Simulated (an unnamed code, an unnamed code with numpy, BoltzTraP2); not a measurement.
# NaH: band edges, effective masses and transport, part 3 of 3

Aim: where do the bands of NaH have their extrema, how heavy are electrons and holes, and what Seebeck coefficient follows?

unnamed code; DFT PBEsol, scalar-relativistic, plane waves, PAW.

So far, gap on the ground-state mesh (eV): step 2 (a first look on a coarse mesh) 3.57; step 3 (relaxing cell and atoms, k-mesh 8×8×8, smearing width 0.02 eV) 3.61; step 6 (k-mesh 8×8×8, smearing width 0.01 eV, other band count) 3.61. Also hole density-of-states mass at 300 K (m_e): step 7 (Boltzmann transport at constant relaxation time) 5.83.

## (8) The same bands in BoltzTraP2

A public code on the same bands checks the own sums.

This step: DFT PBEsol, scalar-relativistic, plane waves, PAW; rigid bands, constant relaxation time (BoltzTraP2 26.3.1).

Command:

```bash
btp2 -vv -n 2 interpolate -m 8 -e -0.14 -E 0.14 boltztrap.boltztrap
btp2 -vv -n 2 integrate interpolation.bt2 300:1000:300
```

Numbers of over 12 decimals in the logs are rounded to 6 here.

Output:

```text
[... loader messages cut ...]
INFO    │ successfully loaded a VASP calculation
INFO    │ Fermi energy: 0.102208
INFO    │ Number of independent second-order linear response tensors: 1
INFO    │ Nvalence (before BANDANA) = 10.0
INFO    │ BANDANA output
INFO    │ 4 -0.103201 0.035935 True
INFO    │ 5 0.168480 0.427197 True
INFO    │ Nvalence (after BANDANA chops off low and high lying bands) = 2.0
INFO    │ there are 413 irreducible k points in the input
INFO    │ 3304 irreducible k points have been requested
INFO    │ 48 unique rotations
INFO    │ 158592 total k points in the sphere
INFO    │ 3742 irreducible k points have been generated
INFO    │ the interpolation took 2.18 s
INFO    │ about to save the results to <dir>
INFO    │ saving the results took 0.147 s
INFO    │ successfully loaded a BT2 calculation
INFO    │ Fermi energy: 0.102208
INFO    │ sucessfully loaded interpolation.bt2
INFO    │ rebuilding the bands took 0.905 s
INFO    │ computing the DOS took 0.424 s
INFO    │ smoothing the DOS took 0.000713 s
INFO    │ Temperatures: [300. 600. 900.]
INFO    │ Fermi level from DFT: 0.102208
INFO    │ Refined Fermi level: 0.102168
INFO    │ Intrinsic chemical potential for each T: [0.10216777 0.10216777 0.10216777]
INFO    │ Chemical potentials: [-0.07684742 -0.07637258 -0.07589774 ...  0.39989331  0.40036815
INFO    │   0.40084299]
INFO    │ computing the FD moments took 0.316 s
INFO    │ trace output file: interpolation.trace
INFO    │ conductivity/seebeck output file: interpolation.condtens
INFO    │ Hall coefficient output file: interpolation.halltens
INFO    │ JSON output file: interpolation.btj
```

The job ended after 7.5 s (2 threads of Arm Neoverse V2, shared host; peak memory 0.57 GiB; 8.1 s of CPU time).

Resolved: 1.6 or more steps of the interpolation mesh to the thermal or Fermi wavevector, and some 400 points in the thermal shell; interpolated between the rows of .condtens and .halltens to the stated doping; x, y and z agree. Transport, by row:

```
T (K)  doping (cm^-3, + holes)  mu - E_VBM (eV)  S x (uV/K)  sigma/tau x (1/(Ω m s))  kappa_e/tau x (W/(m K s))  R_H xyz, B along z (cm³/C)  resolved by the mesh
  300                 -1.00e21            3.839       -46.1                  5.78e19                    4.06e14                    -0.00451                   yes
  300                 -3.00e20            3.707       -95.2                  1.79e19                    1.14e14                     -0.0149                    no
  300                 -1.00e20            3.644      -167.4                  5.92e18                    3.56e13                     -0.0452                    no
  300                 -3.00e19              3.6      -259.7                  1.79e18                    1.03e13                      -0.149                   yes
  300                 -1.00e19            3.568      -351.3                  6.00e17                    3.35e12                      -0.446                   yes
  300                 -1.00e18            3.507      -548.3                  6.01e16                    3.31e11                       -4.46                   yes
  300                  1.00e18           0.1513       735.9                  1.97e16                    1.21e11                        4.39                   yes
  300                  1.00e19           0.0916       537.9                  1.97e17                    1.22e12                       0.438                   yes
  300                  3.00e19           0.0627         444                  5.90e17                    3.66e12                       0.146                   yes
  300                  1.00e20           0.0299       342.5                  1.97e18                    1.22e13                      0.0432                   yes
  300                  3.00e20           -0.003       253.9                  5.89e18                    3.68e13                       0.014                   yes
  300                  1.00e21          -0.0479       167.1                  1.95e19                    1.22e14                      0.0038                   yes
  600                 -1.00e21             3.83       -87.5                  5.73e19                    7.49e14                    -0.00453                   yes
  600                 -3.00e20            3.686      -161.8                  1.76e19                    2.10e14                      -0.015                   yes
  600                 -1.00e20            3.604      -246.5                  5.89e18                    6.68e13                      -0.045                   yes
  600                 -3.00e19            3.532      -346.4                  1.77e18                    1.97e13                       -0.15                   yes
  600                 -1.00e19            3.473        -440                  5.91e17                    6.52e12                       -0.45                   yes
  600                 -1.00e18            3.353      -637.8                  5.91e16                    6.49e11                        -4.5                   yes
  600                  1.00e18           0.3639       829.4                  1.91e16                    1.87e11                        3.23                   yes
  600                  1.00e19           0.2448       631.2                  1.91e17                    1.88e12                       0.322                   yes
  600                  3.00e19           0.1877       536.6                  5.73e17                    5.64e12                       0.107                   yes
  600                  1.00e20           0.1245       433.4                  1.91e18                    1.88e13                      0.0319                   yes
  600                  3.00e20           0.0649       339.9                  5.72e18                    5.63e13                      0.0104                   yes
  600                  1.00e21          -0.0066       239.8                  1.90e19                    1.86e14                     0.00292                   yes
  900                 -1.00e21            3.814      -122.1                  5.67e19                    1.05e15                    -0.00455                   yes
  900                 -3.00e20            3.652      -207.6                  1.73e19                    2.99e14                     -0.0151                   yes
  900                 -1.00e20            3.545      -296.5                  5.81e18                    9.73e13                     -0.0452                   yes
  900                 -3.00e19            3.445      -398.1                  1.75e18                    2.89e13                      -0.151                   yes
  900                 -1.00e19            3.357      -492.1                  5.83e17                    9.59e12                      -0.452                   yes
  900                 -1.00e18            3.178      -690.2                  5.83e16                    9.54e11                       -4.52                   yes
  900                  1.00e18           0.5953       868.4                  1.86e16                    2.34e11                         2.5                   yes
  900                  1.00e19           0.4166       670.2                  1.86e17                    2.36e12                        0.25                   yes
  900                  3.00e19           0.3312       575.6                  5.57e17                    7.08e12                      0.0832                   yes
  900                  1.00e20            0.237       471.9                  1.86e18                    2.36e13                      0.0248                   yes
  900                  3.00e20           0.1494       377.5                  5.56e18                    7.10e13                     0.00814                   yes
  900                  1.00e21           0.0478       274.6                  1.84e19                    2.38e14                     0.00231                   yes
```

Where its mesh resolves the carriers it lies within 1 µV/K of the own sums, in the mean over directions.

## (9) Transport again, with the gap or the interpolation changed

Another number of star functions tests whether the interpolation has settled.

This step: DFT PBEsol, scalar-relativistic, plane waves, PAW (unnamed code with numpy post-processing).

Mean of the diagonal. Seebeck coefficient against n-type doping:

```
n-type doping (cm^-3)  300 K (μV/K)  600 K (μV/K)  900 K (μV/K)
               1.0e17          -747          -836          -889
               1.0e18          -549          -638          -690
               3.0e18          -455          -543          -596
               1.0e19          -352          -440          -492
               3.0e19          -261          -346          -398
               1.0e20          -167          -246          -296
               3.0e20         -95.5          -162          -208
               1.0e21         -45.7         -87.3          -122
```

Mean of the diagonal. Seebeck coefficient against p-type doping:

```
p-type doping (cm^-3)  300 K (μV/K)  600 K (μV/K)  900 K (μV/K)
               1.0e17           934          1028          1067
               1.0e18           736           830           869
               3.0e18           641           735           774
               1.0e19           538           631           670
               3.0e19           444           537           576
               1.0e20           342           433           472
               3.0e20           253           340           378
               1.0e21           167           240           275
```

Settings: bands on 24×24×24 points, 5859 star functions (12 a point), sums on 120×120×120; no shift of the gap.

For p-type 1e18 cm⁻³ at 900 K the Seebeck coefficient goes from 869 to 869 µV/K.

## (10) Summary of results

| Property | Result |
| --- | --- |
| gap | 3.607 eV, indirect |
| valence-band maximum | W |
| conduction-band minimum | L |
| electron masses (mₑ) | 0.223, 0.999, 0.999 |
| electron valleys | 4 |
| hole masses (mₑ) | 1.08, 1.08, 3.37 |
| hole valleys | 6 |
| Seebeck coefficient at 300 K, n-type 1e19 cm⁻³ (x, y, z) | -352, -352, -352 µV/K |
| Seebeck coefficient at 300 K, p-type 1e19 cm⁻³ (x, y, z) | 538, 538, 538 µV/K |

What this shows: NaH has an indirect gap of 3.61 eV at this level, from W to L, with conductivity masses of 0.46 mₑ (from the curvature) for electrons and 1.4 mₑ for holes. The conduction valley is strongly anisotropic: its heaviest mass is 4.5 times its lightest. At 1e20 cm⁻³ and 300 K the power factor over τ is larger for holes, by a factor of 1.4; equal relaxation times are assumed, which favours heavy bands. BoltzTraP2 and the finer own interpolation differ by 0 µV/K in the median over 34 shared points, 1 at most. Between 1e17 and 1e18 cm⁻³ the Seebeck coefficient of holes falls by 198 µV/K, the (k/e) ln 10 = 198 µV/K a decade of a non-degenerate gas. Semilocal functionals usually give gaps that are too small, and light masses that are too light along with them.

[Launcher and loader lines and one remark on files are left out of these logs.]

[Logs are printed without paths, hosts, clocks, repeated set-up lines and the standing remarks that a program may print on its own settings, such as how far it seeks lower states.]

[Hosts, paths, dates, database ids (printed as entryN), source tags and the programs' standing remarks are cut or masked in the printed files.]
